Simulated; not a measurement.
# Optical response of a layer of HfO2 (model structure), part 2 of 2

Wanted: the polarisability per area and the absorbance of a HfO2 (model structure) sheet. The cell was made here by substitution or stacking, whether or not such a phase is known.

DFT, PBE, plane-wave PAW, default files, scalar-relativistic, independent-particle optical response without local fields.

So far. Step 3 (Ground state and bands): There is a gap, 4.83 eV on the path, so no carriers' term is needed.

### 4. Spectrum

The spectrum is a sum over vertical transitions between filled and empty bands at the fixed density, so many empty bands are needed.

This step: DFT, PBE, plane-wave PAW, default files, scalar-relativistic, independent-particle optical response without local fields.

input.yaml reads:

```yaml
crystal:
  lattice:
    - [3.2514946141, 0.0, 0.0]
    - [1.6257473071, 2.8158769361, 0.0]
    - [0.0, 0.0, 16.94]
  atoms:
    - { symbol: Hf, position: [0.3333333333, 0.3333333333, 0.5] }
    - { symbol: O, position: [0.0, 0.0, 0.5572660221] }
    - { symbol: O, position: [0.6666666667, 0.6666666667, 0.4427339779] }
kpoints:
  mp_grid: { grid: [9, 9, 1] }
scf:
  occupations: { method: fixed }
hamiltonian:
  xc: pbe
  pseudopotentials: { kind: paw }
output:
  optics:
    e_range: [0, 15]
    de: 0.05
    sigma: 0.1
    nscf_kmesh: { grid: [18, 18, 1] }
    bands: { spectra_wanted_up_to: 15 }
```

Run with:

```sh
$ dft run input.yaml --threads 4 --pin off --max-ram 8192MiB --backend cpu --events-out ev --progress --plain --runs-dir out
```

Numbers of over 12 decimals in the logs are rounded to 6 here.

What it wrote:

```text
[...]
Crystal: 3 atoms, lattice volume = 155.099 Å³
Basis set: ecut = 420 eV, 3093 PW (Γ)
Bands: 23, of which v1, the nominal top of the filled ones, is band 19 counted from 1 (18 counted from 0)
Symmetry: 12 space group operations
[...]
k-points: 12 of 81
[...]
SCF iter   1: F=—  HF=-16860.994462 eV  |F-HF|=—  |Δ(HF+E_count)|=         —  Δρ=1.48e-3  dr2=4.22e-3  ethr=1.77e-3  ⟨swp⟩=4.4  Hψ=1152  notcnv=0  defer=22
[...]
SCF iter   9: F=-16860.995486 eV  HF=-16860.995486 eV  |F-HF|=7.28e-12  |Δ(HF+E_count)|=  1.89e-10  Δρ=5.53e-8  dr2=3.60e-12  ethr=1.00e-12  ⟨swp⟩=8.6  Hψ=1281  notcnv=0
SCF 1 converged in 9 iterations: F = -16860.995486 eV  dr2 = 3.60e-12
[...]
output.optics: what the bands over the 45 summed would add to eps1, eps2 and the energy-loss function is held between a lower and an upper bound (10 Lanczos steps). eps1, eps2 and their loss function (loss_summed_bands) are given on every row as the summed bands alone make them. Along an axis, on a row where the two bounds hold the loss function to about 1 % of the greater of itself and 0.5 % of |1/eps|, its cell (loss_completed) is given, with the completed eps1 and eps2 that it is formed of (a cell that is left empty reads nan in the table and null in the record). The two bounds hold it so along every axis on all 301 rows up to 15.000 eV. [rest of the remark cut]
SCF converged after 9 iterations
Free energy (F): -16860.995486 eV
[...]
Internal energy: -16860.995486 eV  (E = F + TS)
E sigma→0 (E₀):  -16860.995486 eV
Fermi energy:    -3.035497 eV
[...]
--- Band table (eV; the first three rows and the last of 12) ---
  k-point 0: bands = [... 15 lower, -6.2249, -3.6078, -3.2327, -3.2327, 2.1091, 2.1091, 2.4547, 4.3055]
  k-point 1: bands = [... 15 lower, -6.0864, -3.7508, -3.4141, -3.4057, 2.0852, 2.3911, 2.8121, 4.4072]
  k-point 2: bands = [... 15 lower, -5.8142, -4.5401, -3.7508, -3.1349, 2.0009, 3.0322, 3.2702, 4.6320]
  k-point 11: bands = [... 15 lower, -5.8639, -4.1022, -4.1022, -3.6778, 2.0282, 3.3670, 3.3670, 6.9482]
```

Elapsed: 12 s, on 4 threads of Intel Xeon Platinum 8375C at 2.90GHz (Ice Lake), shared host; peak memory 1 GiB.

Read-outs, printed or worked out from the files:

- static polarisability along x: 1.452 Å
- onset (0.5 % absorbance, or the direct gap if higher): 5.050 eV
- strongest absorbance peak: 9.514 eV
- peak absorbance: 16.64 %
- least direct gap on the mesh: 5.050 eV
- bands summed: 45
- spectra valid up to: 18.95 eV
- program's estimate of the k-sum error in Im epsilon: 0.08 %
- electrons in the f-sum: 15.91

The absorbance of the free sheet, E ∥ x or y has structure finer than the step of the table below, so its rows give means over 0.5 eV, whole bins alone (the curve runs from 0 to 15 eV). Peaks (eV: height): 5.90: 15.7, 8.05: 13.9, 8.95: 11.9, 9.50: 16.6, 10.50: 15.2, 10.90: 14.8, 12.80: 8.78.

Table of absorbance of the free sheet, E ∥ x or y by photon energy; means over each step:

```
photon energy (eV)  absorbance of the free sheet, E ∥ x or y (%)
               4.5                                             0
               5.0                                         0.714
               5.5                                          8.34
               6.0                                          13.4
               6.5                                          8.69
               7.0                                          4.41
               7.5                                          5.14
               8.0                                          11.6
               8.5                                          8.26
               9.0                                          11.0
               9.5                                          12.1
              10.0                                          9.26
              10.5                                          12.7
              11.0                                          13.4
              11.5                                          9.38
              12.0                                          7.84
              12.5                                          6.01
              13.0                                          5.53
              13.5                                          3.45
              14.0                                          3.40
              14.5                                          3.36
```

The Im polarisability per area, E ∥ x or y has structure finer than the step of the table below, so its rows give means over 0.5 eV, whole bins alone (the curve runs from 0 to 15 eV). Peaks (eV: height): 5.90: 5.01, 7.30: 1.42, 8.05: 3.16, 8.95: 2.39, 9.50: 3.31, 10.50: 2.69, 10.90: 2.52.

Table of Im polarisability per area, E ∥ x or y by photon energy; means over each step:

photon energy (eV), Im polarisability per area, E ∥ x or y (Å) and a bar:
```
      4.5       0.00 
      5.0       0.22 ##
      5.5       2.63 ###################
      6.0       4.09 ##############################
      6.5       2.36 #################
      7.0       1.03 ########
      7.5       1.14 ########
      8.0       2.60 ###################
      8.5       1.67 ############
      9.0       2.16 ################
      9.5       2.32 #################
     10.0       1.61 ############
     10.5       2.20 ################
     11.0       2.23 ################
     11.5       1.43 ##########
     12.0       1.12 ########
     12.5       0.81 ######
     13.0       0.72 #####
     13.5       0.42 ###
     14.0       0.40 ###
     14.5       0.38 ###
```

The Re polarisability per area, E ∥ x or y by photon energy:

```csv
photon energy (eV),"Re polarisability per area, E ∥ x or y (Å)"
0.0,1.45
0.5,1.46
1.0,1.48
1.5,1.51
2.0,1.55
2.5,1.62
3.0,1.72
3.5,1.86
4.0,2.07
4.5,2.44
5.0,3.44
5.5,4.26
6.0,0.572
6.5,-1.09
7.0,0.987
7.5,0.918
8.0,1.13
8.5,0.836
9.0,0.349
9.5,0.383
10.0,0.0675
10.5,0.0336
11.0,-0.873
11.5,-1.27
12.0,-1.10
12.5,-0.694
13.0,-1.04
13.5,-0.652
14.0,-0.454
14.5,-0.330
15.0,-0.244
```

### 5. Static response with local fields

A static field by perturbation theory: the induced potential is included, and the Born charges come with it.

This step: DFT, PBE, plane-wave PAW, default files, scalar-relativistic, static field response by perturbation theory with local fields.

input.yaml, the sections that differ from step 4:

```yaml
crystal:
  lattice:
    - [3.2514946141, 0.0, 0.0]
    - [1.6257473071, 2.8158769361, 0.0]
    - [0.0, 0.0, 16.94]
  atoms:
    - { symbol: Hf, position: [0.3333333333, 0.3333333333, 0.5] }
    - { symbol: O, position: [0.0, 0.0, 0.5572660221] }
    - { symbol: O, position: [0.6666666667, 0.6666666667, 0.4427339779] }
  periodic: [true, true, false]
dielectric: {}
# kpoints, scf, hamiltonian: as in step 4
# output: removed
```

What it wrote:

```text
[...]
Warning: crystal.symmetry: narrowed to the stabiliser of the run's FFT grids — unitary ops 12 → 6. A dielectric: run reduces its k-points by its symmetry operations and, unless it solves one direction alone, fills in the field directions that it does not solve by them, which is exact only for operations that map its FFT grids onto themselves: under any other, a row that it fills in would bear another direction's share of the grids' error, or an atom's Born charges a like atom's. Excluded: 6 operations. The run can therefore solve more perturbations, solve them on more k-points, or both, and cost more. [rest of the remark cut]
[...]
Crystal: 3 atoms, lattice volume = 253.436 Å³
Basis set: ecut = 420 eV, 5061 PW (Γ), exchange–correlation on 48×48×384 points (8 copies of the dense FFT grid, shifted against one another)
Bands: 23, of which v1, the nominal top of the filled ones, is band 19 counted from 1 (18 counted from 0)
Symmetry: 12 space group operations
k-points: 25 of 81 (irreducible under 2 space group operations, time reversal used)
[...]
SCF iter   1: F=—  HF=-16860.994475 eV  |F-HF|=—  |Δ(HF+E_count)|=         —  Δρ=1.09e-3  dr2=3.72e-3  ethr=1.77e-3  ⟨swp⟩=7.0  Hψ=3198  notcnv=0  defer=47
[...]
SCF iter   9: F=-16860.995505 eV  HF=-16860.995505 eV  |F-HF|=3.64e-12  |Δ(HF+E_count)|=  9.13e-10  Δρ=5.98e-8  dr2=1.34e-11  ethr=1.00e-12  ⟨swp⟩=15.0  Hψ=3046  notcnv=0
SCF 1 converged in 9 iterations: F = -16860.995505 eV  dr2 = 1.34e-11
[...]
DFPT response loops at Γ: preconditioner auto → none (the input reference at scf.mixing.eps_inf says where Resta's filter doesn't serve); β = 0.50; Broyden in place of MSR1
SCF converged after 9 iterations
Free energy (F): -16860.995505 eV
[...]
Internal energy: -16860.995505 eV  (E = F + TS)
E sigma→0 (E₀):  -16860.995505 eV
Fermi energy:    -7.856633 eV
[...]
--- Band table (eV; the first three rows and the last of 25) ---
  k-point 0: bands = [... 15 lower, -11.0460, -8.4290, -8.0538, -8.0538, -2.7120, -2.7120, -2.3666, -0.5497]
  k-point 1: bands = [... 15 lower, -10.9076, -8.5719, -8.2353, -8.2267, -2.7359, -2.4299, -2.0091, -0.4352]
  k-point 2: bands = [... 15 lower, -10.6353, -9.3612, -8.5719, -7.9560, -2.8202, -1.7889, -1.5509, -0.1935]
  k-point 24: bands = [... 15 lower, -10.0539, -9.1546, -8.9705, -8.2885, -2.7022, -1.7363, -1.2166, 1.9045]
--- Dielectric response (ions clamped): 2 representative field directions + reference, on 25 of 81 k-points (Σ response iterations 16) ---
  ε∞ (high-frequency dielectric tensor):
        1.636398    -0.000000    -0.000000
       -0.000000     1.636398    -0.000000
       -0.000000    -0.000000     1.106590
  α∞ (the layer's polarisability for a field applied outside it; Å, Gaussian; ε∞ is over the cell's 27.680 Å):
        1.401814    -0.000000    -0.000000
       -0.000000     1.401814    -0.000000
       -0.000000    -0.000000     0.234789
  Born effective charges Z* (e; rows j = field, columns β = displacement):
    site 0:
         6.12046   -0.00000   -0.00000
        -0.00000    6.12046   -0.00000
        -0.00000   -0.00000    0.91573
    site 1:
        -3.06023    0.00000    0.00000
         0.00000   -3.06023    0.00000
         0.00000    0.00000   -0.45786
    site 2:
        -3.06023    0.00000    0.00000
         0.00000   -3.06023    0.00000
         0.00000    0.00000   -0.45786
  Z* charge neutrality: 3.276e-5 e pre-enforcement
  k-mesh period / interband length: 29.3 Å / 1.33 Å = 21.99 at k = (0.0000, 0.0000, 0.0000), direct gap 5.342 eV — 14 or more, which is no proof of convergence; an axis of the mesh has one division: compare the results on two meshes, or along an axis of vacuum in a longer cell
```

Elapsed: 14 s, on 4 threads; peak memory 1 GiB.

This step gave:

- static polarisability along x: 1.402 Å

Polarisability per area with local fields (Å):

```
1.40 0.00 0.00
0.00 1.40 0.00
0.00 0.00 0.23
```

Diagonal elements. Born, by row:

```csv
atom,Z*xx (e),Z*yy (e),Z*zz (e)
Hf1,6.12,6.12,0.916
O2,-3.06,-3.06,-0.458
O3,-3.06,-3.06,-0.458
```

The principal values of the polarisability per area with local fields are 0.23, 1.40 and 1.40 Å.

### 6. Outcome

```json
{
  "gap on the path": "4.83 eV",
  "least direct gap on the path": "5.05 eV",
  "static polarisability along x": "1.45 Å",
  "onset (0.5 % absorbance, or the direct gap if higher)": "5.05 eV",
  "strongest absorbance peak": "9.51 eV",
  "peak absorbance": "16.6 %",
  "static polarisability along x (static response with local fields)": "1.40 Å"
}
```

At this level (PBE, independent particles) the HfO2 sheet has a static in-plane polarisability of 1.45 Å (1.40 Å with local fields) and absorbs 0.0 % of green light at normal incidence. The gap is indirect (4.83 eV), so absorption without phonons can begin only at the direct gap of 5.05 eV. In the base run the highest peak of the absorbance is 16.6 % of normally incident light, at 9.51 eV (E ∥ x, up to 15 eV). With local fields and the functional's kernel the static response is 1.40 against 1.45 for independent particles (-3 %). In the base spectrum excitons and phonon-assisted transitions are missing, and so are local fields; PBE gaps are as a rule too small, which pulls the onset down and the polarisability up. In the base run ε includes the program's bounded estimate of what the bands above those summed add. Spin-orbit coupling is left out although heavy atoms are present. In the base run the cell is 16.9 Å high, and the in-plane polarisability is (ε − 1) times that height over 4π; a run in another cell uses its own height.

[Logs are printed without paths, hosts, clocks, repeated set-up lines and the standing remarks that a program may print on its own settings, such as how far it seeks lower states.]

[Hosts, paths, dates, database ids (printed as entryN), source tags and the programs' standing remarks are cut or masked in the printed files.]
